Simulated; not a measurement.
**The hydrogen on a lattice site H_F in NaAsF6 (R-3) at charge −1**

How does the lattice of NaAsF6 (R-3) respond to H_F at charge −1, and which states lie at the filling edge? The model is a cell of 64 host atoms with 1 F taken out and 1 H put in.

Method: plane-wave PAW DFT, PBEsol; relaxation and single points of a defect supercell at fixed charge in a uniform background.

## (1) The structure

The cell holds 64 atoms: 8 Na, 8 As, 47 F and 1 H. Its edges and angles: a = 11.316 Å, b = 11.316 Å, c = 11.316 Å, α = 56.8°, β = 56.8°, γ = 56.8°. It derives from NaAsF6 (space group R-3). Nearest the centre at fractional (0.448, 0.341, 0.605): H12 at 0.00 Å, As58 at 1.75 Å, Na9 at 2.32 Å, F21 at 2.47 Å, F35 at 2.47 Å, F30 at 2.48 Å, F48 at 2.48 Å, F47 at 3.26 Å. The cell carries charge −1.

Coordinates:

```xyz
64
Lattice="5.3804 3.1064 9.4577 -5.3804 3.1064 9.4577 0.0000 -6.2128 9.4577" Properties=species:S:1:pos:R:3 pbc="T T T"
Na    0.0000    0.0000    7.0933
As    0.0000    0.0000    0.0000
F    -1.8469   -0.3999    8.4471
F     0.5771    1.7994    8.4471
F     1.2698   -1.3995    8.4471
F     1.8469    0.3999    5.7396
F    -0.5771   -1.7994    5.7396
F    -1.2698    1.3995    5.7396
Na    0.0000   -3.1064   11.8222
As    0.0000   -3.1064    4.7289
F    -1.8469   -3.5063   13.1759
H     0.5771   -1.3070   13.1759
F     1.2698   -4.5059   13.1759
F     1.8469   -2.7065   10.4684
F    -0.5771   -4.9058   10.4684
F    -1.2698   -1.7069   10.4684
Na   -2.6902    1.5532   11.8222
As   -2.6902    1.5532    4.7289
F    -4.5371    1.1533   13.1759
F    -2.1131    3.3526   13.1759
F    -1.4205    0.1537   13.1759
F    -0.8433    1.9531   10.4684
F    -3.2674   -0.2462   10.4684
F    -3.9600    2.9527   10.4684
Na   -2.6902   -1.5532   16.5510
As   -2.6902   -1.5532    9.4577
F    -4.5371   -1.9531   17.9048
F    -2.1131    0.2462   17.9048
F    -1.4205   -2.9527   17.9048
F    -0.8433   -1.1533   15.1973
F    -3.2674   -3.3526   15.1973
F    -3.9600   -0.1537   15.1973
Na    2.6902    1.5532   11.8222
As    2.6902    1.5532    4.7289
F     0.8433    1.1533   13.1759
F     3.2674    3.3526   13.1759
F     3.9600    0.1537   13.1759
F     4.5371    1.9531   10.4684
F     2.1131   -0.2462   10.4684
F     1.4205    2.9527   10.4684
Na    2.6902   -1.5532   16.5510
As    2.6902   -1.5532    9.4577
F     0.8433   -1.9531   17.9048
F     3.2674    0.2462   17.9048
F     3.9600   -2.9527   17.9048
F     4.5371   -1.1533   15.1973
F     2.1131   -3.3526   15.1973
F     1.4205   -0.1537   15.1973
Na    0.0000    3.1064   16.5510
As    0.0000    3.1064    9.4577
F    -1.8469    2.7065   17.9048
F     0.5771    4.9058   17.9048
F     1.2698    1.7069   17.9048
F     1.8469    3.5063   15.1973
F    -0.5771    1.3070   15.1973
F    -1.2698    4.5059   15.1973
Na    0.0000    0.0000   21.2799
As    0.0000    0.0000   14.1866
F    -1.8469   -0.3999   22.6337
F     0.5771    1.7994   22.6337
F     1.2698   -1.3995   22.6337
F     1.8469    0.3999   19.9262
F    -0.5771   -1.7994   19.9262
F    -1.2698    1.3995   19.9262
```

Screening for the image-charge correction: ε∞ = 1.84, ε0 = (3.75, 3.75, 3.97), from a response run on this crystal (DFPT, PBEsol) at that run's own cell.

The cell's shortest repeat is 10.8 Å.

The run is spin-polarised, with the moment locked to 1 μB.

## (2) Geometry, PBEsol

Each atom starts 0.05 Å or so off its site in a random direction. Forces are taken at one point at (¼, ¼, ¼). The cell holds 1 electron more than the neutral one, with a uniform background that keeps it neutral on the whole. The electron count is odd, so at least one spin is unpaired; this run locks the moment at 1 μB.

Contents of qm1_M1.relax/input.yaml:

```yaml
crystal:
  lattice:
    - [2.69022028, 1.5531994, 4.72887129]
    - [-2.69022028, 1.5531994, 4.72887129]
    - [0.0, -3.10639881, 4.72887129]
  atoms:
    - { symbol: Na, position: [0.5, 0.5, 0.5] }
    - { symbol: As, position: [0.0, 0.0, 0.0] }
    - { symbol: F, position: [0.20925156, 0.895778, 0.68124526] }
    - { symbol: F, position: [0.895778, 0.68124526, 0.20925156] }
    - { symbol: F, position: [0.68124526, 0.20925156, 0.895778] }
    - { symbol: F, position: [0.79074844, 0.104222, 0.31875474] }
    - { symbol: F, position: [0.104222, 0.31875474, 0.79074844] }
    - { symbol: F, position: [0.31875474, 0.79074844, 0.104222] }
  supercell: [2, 2, 2]
  defects: [{ substitution: { at: 11, symbol: H } }]
total_charge: -1
basis:
  ecutwfc: 420
  xc_grid: 2
hamiltonian:
  xc: pbesol
kpoints:
  mp_grid: { grid: [1, 1, 1], shift: [0.25, 0.25, 0.25] }
magnetization:
  spin_polarized: true
  initial_magnetization: 1
  spin_locking: { lock_magnetization: hard }
scf:
  occupations: { method: fixed }
  max_iter: 80
output:
  forces: true
  charged_corrections: { epsilon: 1.84, static_epsilon: [3.75, 3.75, 3.97] }
relax:
  f_tol: 0.02
  max_steps: 80
  random_displacement: { amplitude: 0.05, seed: 2464 }
checkpoint:
  write: "../qm1_M1.relax.run"
  compress: false
  write_wavefunctions: true
  write_every: 100000
```

Launch:

```sh
$ dft run input.yaml --threads 4 --pin off --max-ram 7536MiB --backend cpu --events-out ev --progress --plain --runs-dir out
```

Numbers of over 12 decimals in the logs are rounded to 6 here.

What it wrote:

```text
[... repeated set-up lines and file paths are left out, and long positions are rounded to six places ...]
Engine: dft, aarch64-unknown-linux-gnu
Pseudopotentials: kind: paw
Pseudopotential: Na, paw, valence charge 9, recommended cutoff 420 eV (normal), Na.paw
Pseudopotential: As, paw, valence charge 15, recommended cutoff 420 eV (normal), As.paw
Pseudopotential: F, paw, valence charge 7, recommended cutoff 420 eV (normal), F.paw
Pseudopotential: H, paw, valence charge 1, recommended cutoff 420 eV (normal), H.paw
Functional definition: PBEsol
  exchange = pbesol_x
  correlation = pbesol_c
Crystal: 64 atoms, lattice volume = 948.449 Å³
Basis set: ecut = 420 eV, 18487 PW (Γ), exchange–correlation on 160×160×160 points (8 copies of the dense FFT grid, shifted against one another)
Bands: 326, of which v1, the nominal top of the filled ones, is band 262 counted from 1 (261 counted from 0)
Symmetry: 1 space group operations
k-points: 1
Non-local potential: Na, projectors of the file, l = 0: 3, l = 1: 2, l = 2: 1
Non-local potential: As, projectors of the file, l = 0: 2, l = 1: 2, l = 2: 3, l = 3: 1
Non-local potential: F, projectors of the file, l = 0: 2, l = 1: 2, l = 2: 1
Non-local potential: H, projectors of the file, l = 0: 2, l = 1: 1
PAW form: soft (Blöchl's): semilocal exchange-correlation on the pseudo side does not see the compensation charge
PAW frozen core: Na, regenerated for the run's functional, and the local potential with it (the file was generated under x = pbe(κ = 0.804, μ = 0.219515), c = pbe(β = 0.066725))
PAW frozen core: As, regenerated for the run's functional, and the local potential with it (the file was generated under x = pbe(κ = 0.804, μ = 0.219515), c = pbe(β = 0.066725))
PAW frozen core: F, regenerated for the run's functional, and the local potential with it (the file was generated under x = pbe(κ = 0.804, μ = 0.219515), c = pbe(β = 0.066725))
PAW one-centre angular grid: Na, 110 points (default); XC on 64 Gauss nodes
PAW one-centre angular grid: As, 590 points (default); XC on 64 Gauss nodes
PAW one-centre angular grid: F, 110 points (default); XC on 64 Gauss nodes
PAW one-centre angular grid: H, 110 points (default); XC on 64 Gauss nodes
Initial density: superposition of atomic densities (chi_scale 0.1, normalization cell, long waves kept (reshape's long-wave potential 0.30 eV rms))
Starting moments: Σ|m| = 1 μB on 64 of 64 sites
Initial wavefunctions: pseudopotential atomic-orbital guess
Functional: x = pbesol(κ = 0.804, μ = 0.123457), c = pbesol(β = 0.046)
SCF iter   1: F=—  HF=-87990.507036 eV  |F-HF|=—  |Δ(HF+E_count)|=         —  Δρ=4.90e-2 (↑4.84e-2 ↓4.90e-2)  dr2=6.17e1  dr2_m=1.86e-1  M=1.000 μB ∫|m|=1.099 μB  β_m=0.30  ethr=3.10e-3  ⟨swp⟩=4.0  Hψ=1952  notcnv=0  defer=124
preconditioner: auto → Resta (q_TF=auto, 2.471 Å⁻¹)  ε∞=2.8  [insulator: Δε(μ)=1.327 eV  Ē_g=17.491 eV  n_scr=246 (ndim 8)  ℏωp=23.5 eV  f_vac=0.244  ε∞_Penn≈2.8]
spin=Collinear: Resta preconditioning applied to the charge; magnetization (m = ρ↑ − ρ↓) channel mixes plain (no charge-response kernel on spin).
SCF iter   2: F=—  HF=-87973.275308 eV  |F-HF|=—  |Δ(HF+E_count)|=    1.72e1  Δρ=3.03e-2 (↑2.97e-2 ↓3.03e-2)  dr2=2.64e1  dr2_m=7.97e-2  M=1.000 μB ∫|m|=1.069 μB  β_m=0.53  ethr=3.10e-3  ⟨swp⟩=2.5  Hψ=1239  notcnv=0  defer=114
SCF iter   3: F=—  HF=-87962.038318 eV  |F-HF|=—  |Δ(HF+E_count)|=    1.12e1  Δρ=1.09e-2 (↑1.09e-2 ↓7.72e-3)  dr2=3.15e0  dr2_m=1.49e-1  M=1.000 μB ∫|m|=1.108 μB  β_m=0.58  ethr=3.10e-3  ⟨swp⟩=3.0  Hψ=1240  notcnv=0  defer=116
SCF iter   4: F=—  HF=-87960.873917 eV  |F-HF|=—  |Δ(HF+E_count)|=    1.16e0  Δρ=4.19e-3 (↑4.19e-3 ↓3.31e-3)  dr2=6.95e-1  dr2_m=2.74e-2  M=1.000 μB ∫|m|=1.084 μB  β_m=0.72  ethr=6.03e-4  ⟨swp⟩=2.0  Hψ=1143  notcnv=0  defer=114
SCF iter   5: F=—  HF=-87960.670740 eV  |F-HF|=—  |Δ(HF+E_count)|=   2.03e-1  Δρ=4.28e-3 (↑4.28e-3 ↓1.68e-3)  dr2=3.97e-1  dr2_m=2.68e-2  M=1.000 μB ∫|m|=1.072 μB  β_m=0.61  ethr=1.33e-4  ⟨swp⟩=2.0  Hψ=1211  notcnv=0  defer=125
SCF iter   6: F=—  HF=-87960.622498 eV  |F-HF|=—  |Δ(HF+E_count)|=   4.82e-2  Δρ=1.64e-3 (↑1.64e-3 ↓7.36e-4)  dr2=5.75e-2  dr2_m=4.37e-3  M=1.000 μB ∫|m|=1.066 μB  β_m=0.62  ethr=7.60e-5  ⟨swp⟩=2.5  Hψ=990  notcnv=0  defer=125
SCF iter   7: F=—  HF=-87960.618751 eV  |F-HF|=—  |Δ(HF+E_count)|=   3.75e-3  Δρ=5.68e-4 (↑5.68e-4 ↓4.07e-4)  dr2=8.56e-3  dr2_m=3.37e-4  M=1.000 μB ∫|m|=1.064 μB  β_m=0.71  ethr=1.10e-5  ⟨swp⟩=2.0  Hψ=955  notcnv=0  defer=125
SCF iter   8: F=—  HF=-87960.620882 eV  |F-HF|=—  |Δ(HF+E_count)|=   2.13e-3  Δρ=1.63e-4 (↑1.63e-4 ↓1.47e-4)  dr2=7.96e-4  dr2_m=1.36e-5  M=1.000 μB ∫|m|=1.064 μB  β_m=0.68  ethr=1.64e-6  ⟨swp⟩=2.0  Hψ=955  notcnv=0  defer=125
SCF iter   9: F=—  HF=-87960.621127 eV  |F-HF|=—  |Δ(HF+E_count)|=   2.44e-4  Δρ=9.10e-5 (↑9.10e-5 ↓5.14e-5)  dr2=1.86e-4  dr2_m=1.22e-5  M=1.000 μB ∫|m|=1.064 μB  β_m=0.75  ethr=1.52e-7  ⟨swp⟩=2.0  Hψ=1019  notcnv=0  defer=125
SCF iter  10: F=—  HF=-87960.621266 eV  |F-HF|=—  |Δ(HF+E_count)|=   1.40e-4  Δρ=3.27e-5 (↑3.25e-5 ↓3.27e-5)  dr2=2.74e-5  dr2_m=5.14e-8  M=1.000 μB ∫|m|=1.064 μB  β_m=0.69  ethr=3.55e-8  ⟨swp⟩=2.0  Hψ=981  notcnv=0  defer=125
SCF iter  11: F=—  HF=-87960.621282 eV  |F-HF|=—  |Δ(HF+E_count)|=   1.55e-5  Δρ=1.25e-5 (↑1.25e-5 ↓8.69e-6)  dr2=3.76e-6  dr2_m=1.63e-7  M=1.000 μB ∫|m|=1.064 μB  β_m=0.76  ethr=1.91e-9  ⟨swp⟩=4.0  Hψ=1738  notcnv=0
SCF iter  12: F=-87960.621287 eV  HF=-87960.621286 eV  |F-HF|=3.46e-7  |Δ(HF+E_count)|=   4.59e-6  Δρ=4.66e-6 (↑4.66e-6 ↓4.09e-6)  dr2=5.43e-7  dr2_m=1.26e-8  M=1.000 μB ∫|m|=1.064 μB  ethr=7.18e-10  ⟨swp⟩=3.0  Hψ=1690  notcnv=0
SCF 1 converged in 12 iterations: F = -87960.621287 eV  dr2 = 5.43e-7
  greatest PAW one-centre occupation: 1.000 electrons in one spin orbital (limit 2), on the As atom at site 41 (counted from 0), in its partial waves of l = 2
relax step   1: F+E_penalty+E_count = -87960.62128677 eV  Δ(F+E_penalty+E_count) = +0.000e0 eV  max|allowed force component| = 3.843e0 eV/Å  Δτ_max = 0.0000 Å  (12 SCF iters, dr2 threshold 1.00e-5 eV, accepted)
[... the SCF cycles and remarks between the steps are left out from here to the last step ...]
relax step   2: F+E_penalty+E_count = -87961.97720051 eV  Δ(F+E_penalty+E_count) = -1.356e0 eV  max|allowed force component| = 2.331e0 eV/Å  Δτ_max = 0.1925 Å  (7 SCF iters, dr2 threshold 1.00e-4 eV, accepted)
relax step   3: F+E_penalty+E_count = -87962.54295530 eV  Δ(F+E_penalty+E_count) = -5.658e-1 eV  max|allowed force component| = 4.566e-1 eV/Å  Δτ_max = 0.0710 Å  (7 SCF iters, dr2 threshold 1.00e-4 eV, accepted)
[...]
SCF iter   1: F=—  HF=-87962.636176 eV  |F-HF|=—  |Δ(HF+E_count)|=         —  Δρ=1.41e-3 (↑1.41e-3 ↓1.18e-3)  dr2=3.55e-2  dr2_m=2.45e-3  M=1.000 μB ∫|m|=1.067 μB  β_m=0.30  ethr=6.46e-5  ⟨swp⟩=4.0  Hψ=1232  notcnv=0  defer=122
SCF iter   2: F=—  HF=-87962.630720 eV  |F-HF|=—  |Δ(HF+E_count)|=   5.46e-3  Δρ=8.25e-4 (↑8.03e-4 ↓8.25e-4)  dr2=1.00e-2  dr2_m=3.68e-4  M=1.000 μB ∫|m|=1.067 μB  β_m=0.45  ethr=6.79e-6  ⟨swp⟩=2.0  Hψ=703  notcnv=0  defer=125
SCF iter   3: F=—  HF=-87962.628427 eV  |F-HF|=—  |Δ(HF+E_count)|=   2.29e-3  Δρ=2.86e-4 (↑2.68e-4 ↓2.86e-4)  dr2=1.18e-3  dr2_m=7.12e-6  M=1.000 μB ∫|m|=1.067 μB  β_m=0.54  ethr=1.91e-6  ⟨swp⟩=2.0  Hψ=875  notcnv=0  defer=120
SCF iter   4: F=—  HF=-87962.628148 eV  |F-HF|=—  |Δ(HF+E_count)|=   2.78e-4  Δρ=8.65e-5 (↑8.65e-5 ↓5.49e-5)  dr2=1.33e-4  dr2_m=8.93e-6  M=1.000 μB ∫|m|=1.067 μB  β_m=0.56  ethr=2.26e-7  ⟨swp⟩=2.0  Hψ=871  notcnv=0  defer=114
SCF iter   5: F=—  HF=-87962.628146 eV  |F-HF|=—  |Δ(HF+E_count)|=   1.75e-6  Δρ=3.57e-5 (↑3.57e-5 ↓2.08e-5)  dr2=2.11e-5  dr2_m=2.16e-6  M=1.000 μB ∫|m|=1.067 μB  β_m=0.58  ethr=2.55e-8  ⟨swp⟩=2.0  Hψ=1031  notcnv=0  defer=114
SCF iter   6: F=—  HF=-87962.628306 eV  |F-HF|=—  |Δ(HF+E_count)|=   1.60e-4  Δρ=1.17e-5 (↑1.17e-5 ↓1.03e-5)  dr2=2.71e-6  dr2_m=1.80e-7  M=1.000 μB ∫|m|=1.067 μB  β_m=0.65  ethr=4.03e-9  ⟨swp⟩=2.0  Hψ=998  notcnv=0  defer=114
SCF iter   7: F=—  HF=-87962.628307 eV  |F-HF|=—  |Δ(HF+E_count)|=   1.04e-6  Δρ=4.10e-6 (↑4.10e-6 ↓3.17e-6)  dr2=3.39e-7  dr2_m=1.31e-8  M=1.000 μB ∫|m|=1.067 μB  β_m=0.66  ethr=5.19e-10  ⟨swp⟩=2.0  Hψ=1041  notcnv=0  defer=114
iter 8 did not close the SCF: its close was put off for a magnetic moment that had not settled (scf_convergence_deferred on its scf_iter line)
SCF iter   8: F=-87962.628307 eV  HF=-87962.628307 eV  |F-HF|=3.15e-8  |Δ(HF+E_count)|=   1.72e-7  Δρ=1.37e-6 (↑1.37e-6 ↓1.14e-6)  dr2=4.61e-8  dr2_m=9.40e-10  M=1.000 μB ∫|m|=1.067 μB  β_m=0.72  ethr=1.91e-11  ⟨swp⟩=3.0  Hψ=1686  notcnv=0
iter 9 did not close the SCF: its close was put off for a magnetic moment that had not settled (scf_convergence_deferred on its scf_iter line)
SCF iter   9: F=-87962.628307 eV  HF=-87962.628307 eV  |F-HF|=4.42e-9  |Δ(HF+E_count)|=   4.59e-8  Δρ=8.33e-7 (↑8.33e-7 ↓4.27e-7)  dr2=1.26e-8  dr2_m=8.38e-10  M=1.000 μB ∫|m|=1.067 μB  β_m=0.64  ethr=8.82e-12  ⟨swp⟩=1.0  Hψ=1689  notcnv=0
SCF iter  10: F=-87962.628307 eV  HF=-87962.628307 eV  |F-HF|=6.11e-10  |Δ(HF+E_count)|=   2.08e-9  Δρ=3.04e-7 (↑3.04e-7 ↓1.78e-7)  dr2=1.68e-9  dr2_m=1.54e-10  M=1.000 μB ∫|m|=1.067 μB  ethr=2.40e-12  ⟨swp⟩=1.0  Hψ=1693  notcnv=0
SCF 11 converged in 10 iterations: F = -87962.628307 eV  dr2 = 1.68e-9
relax step  11: F+E_penalty+E_count = -87962.62830731 eV  Δ(F+E_penalty+E_count) = -5.421e-4 eV  max|allowed force component| = 1.433e-2 eV/Å  Δτ_max = 0.0201 Å  (10 SCF iters, accepted)
NSCF: frozen V_eff on 1 k-points
the band table was solved once a step of the walk had ended and its energy, with any forces and stress, was formed, with the checks that follow a solve (2599 applications of the Hamiltonian). They found nothing against the state; [...]
SCF converged after 10 iterations
Stability checked in part: among states of this total moment the steps that led to this state did not find it unstable. No probe was made; neither looks for a lower state of another moment (fixed_total_moment; see scf.lower_state_search)
Magnetization: 1.0000 μB (262.0000 up, 261.0000 down)
Absolute magnetization: 1.0294 μB (∫|ρ↑−ρ↓|, with the PAW one-centre terms)
Spin contamination: 0.0001 ħ² per cell (⟨S²⟩ above its minimum at these occupations)
Per-site moments (μB) at R_I (Å): [(0.00253723, 0.951598), (0.032182, 0.729235), (0.012137, 0.728952), [... 61 left out ...]
Free energy (F): -87962.628307 eV
Harris-Foulkes:  -87962.628307 eV  (|F-HF|=6.11e-10)
Internal energy: -87962.628307 eV  (E = F + TS)
E sigma→0 (E₀):  -87962.628307 eV
Fermi energy:    4.261057 (↑ 4.261057, ↓ -0.585509) eV
--- Per-component energies (eV) ---
  E_band       = -7457.220461
  E_kinetic    = 11498.184033
  E_local      = -67021.855490  (includes V_loc(G=0)·N_el)
  E_nonlocal   = -883.044137
  E_hartree    = 28203.503845
  E_xc         = -4617.756571
  E_vxc        = -5781.096169  (∫ρ·V_xc dr)
  E_paw        = -25547.423525  (= ΣΔE_a)
  E_vpaw       = -1676.510867  (= ΣTr[D̂ρ^β])
  E_aug_tail   = 0.094595  (compensation charges beyond the density's cutoff)
  E_ewald      = -29604.494841
  E_core_change = 10.163784  (= ΣΔE_core)
  E_smearing   = -0.000000  (= −TS)
  E_closure    = -0.000000  (closes the sum)
  E_deformation_potential = -9.308578  (in the stress; not in F)
  Σ components = -87962.628307   (vs F -87962.628307, Δ=0.00e0)
--- Forces (eV/Å), atoms counted from 1 ---
  atom   1  Na    -0.00204529    -0.00192898     0.00296256
  atom   2  As     0.00153977    -0.01433246    -0.00771586
  [... 6 atoms left out ...]
  atom   9  Na     0.00157039    -0.00035839    -0.00478679
  [... 1 atom left out ...]
  atom  11  F     -0.00304438    -0.00140257     0.00906800
  atom  12  H      0.00196633    -0.00141620    -0.00447217
  atom  13  F      0.00394224    -0.00049017     0.00323560
  [... 7 atoms left out ...]
  atom  21  F     -0.00875598     0.00386478    -0.00657290
  [... 8 atoms left out ...]
  atom  30  F     -0.00320537    -0.00268005     0.00746317
  [... 4 atoms left out ...]
  atom  35  F      0.00597678     0.00508331    -0.00185989
  [... 11 atoms left out ...]
  atom  47  F      0.00007811    -0.00303421    -0.00384562
  atom  48  F      0.00190963    -0.00097020     0.00091495
  [... 9 atoms left out ...]
  atom  58  As     0.00398915    -0.00319248     0.00247036
  [... 6 atoms left out ...]
  max |Σ_I F_I| component: 6.23e-6 eV/Å
--- Charged-cell corrections in eV (Makov–Payne, q = -1.000 e, ε = [3.750, 3.750, 3.970]) ---
  F (periodic)     = -87962.628307  (uncorrected; the corrections below are reported, never added to it)
  E_corr1          = +0.553618  (monopole, q²α_M/2ε̄L, of the cell on which ε is isotropic)
  F Makov-Payne    = -87962.074690  (F + E_corr1; no measured alignment; for a localised charge, not one spread in a band: unchecked)
  no potential alignment in this run, which stands beside a crystal: run the host's input off dft write-host-input, and read the two finished runs by dft place-levels (neither reads a slab, a wire or a sheet, whose cell leaves a vacuum)
--- Band table (eV) ---
  k-point 0 ↑: bands = ["-47.7970", "-47.5445", "-47.5320", "-47.5316", [... 318 left out ...] "13.5267", "13.5953", "13.6174", "13.6484"]
  k-point 0 ↓: bands = ["-47.7946", "-47.5423", "-47.5299", "-47.5294", [... 318 left out ...] "13.5439", "13.6182", "13.6376", "13.6674"]
--- Relaxed structure (11 steps of the walk, 11 accepted, 0 SCFs on fresh bases) ---
  F+E_penalty+E_count = -87962.62830731 eV   max|allowed force component| = 1.433e-2 eV/Å
  atoms:
    - { symbol: Na, position: [0.252293, 0.251254, 0.248583] }
    - { symbol: As, position: [-0.012402, -0.009628, 0.013059] }
    [... 6 atoms left out ...]
    - { symbol: Na, position: [0.216362, 0.238771, 0.769132] }
    [... 1 atom left out ...]
    - { symbol: F, position: [0.115296, 0.443307, 0.834977] }
    - { symbol: H, position: [0.465927, 0.349804, 0.600118] }
    - { symbol: F, position: [0.345958, 0.117770, 0.926825] }
    [... 7 atoms left out ...]
    - { symbol: F, position: [0.344367, 0.594633, 0.449044] }
    [... 8 atoms left out ...]
    - { symbol: F, position: [0.398243, 0.555735, 0.658956] }
    [... 4 atoms left out ...]
    - { symbol: F, position: [0.615174, 0.438607, 0.341060] }
    [... 11 atoms left out ...]
    - { symbol: F, position: [0.559754, 0.161598, 0.886736] }
    - { symbol: F, position: [0.669811, 0.399838, 0.550728] }
    [... 9 atoms left out ...]
    - { symbol: As, position: [0.505145, 0.490910, 0.504305] }
    [... 6 atoms left out ...]
```

It took 5.2 min on 4 threads of Arm Neoverse V1, shared host; peak memory 3.6 GiB.

Relaxation path:

```csv
step,energy less that of the first step (eV),largest force component (eV/Å)
1,0.0000,3.8432
2,-1.3559,2.3315
3,-1.9217,0.4566
4,-1.9630,0.3310
5,-2.0002,0.1214
6,-2.0033,0.0355
7,-2.0048,0.0303
8,-2.0059,0.0290
9,-2.0065,0.0130
10,-2.0065,0.0130
11,-2.0070,0.0143
```

The atoms that moved most (Å, from the sites as typed, ahead of the random displacement, the mean shift of all atoms taken out):

```csv
atom,dx,dy,dz,length
Na9,-0.125,-0.263,-0.242,0.378
F15,-0.188,-0.188,-0.093,0.282
F45,0.026,-0.192,-0.186,0.269
F38,-0.037,-0.217,-0.136,0.258
H12,0.043,0.108,0.216,0.246
F13,-0.047,0.184,-0.023,0.191
F52,0.118,-0.116,-0.074,0.181
As2,-0.019,-0.154,-0.083,0.176
```

The largest force component ends at 0.0143 eV/Å, within the tolerance of 0.02 eV/Å. The energy fell by 2.01 eV, counted from the randomly displaced start.

Neighbours of H12 at the end:

```csv
atom,distance (Å)
As58,1.508
F48,2.372
F30,2.376
F35,2.380
F21,2.388
Na9,2.924
F47,3.148
F13,3.190
```

(Part 1 of 2 ends here.)

[Logs are printed without paths, hosts, clocks, repeated set-up lines and the standing remarks that a program may print on its own settings, such as how far it seeks lower states.]

[Hosts, paths, dates, database ids (printed as entryN), source tags and the programs' standing remarks are cut or masked in the printed files.]

[A defect's name tells the site on which it was built; relaxed atoms can leave that site.]

[For some hosts the program warned that the k-mesh of the response run may be too coarse for force constants and the static dielectric constant; such warnings are not shown here.]
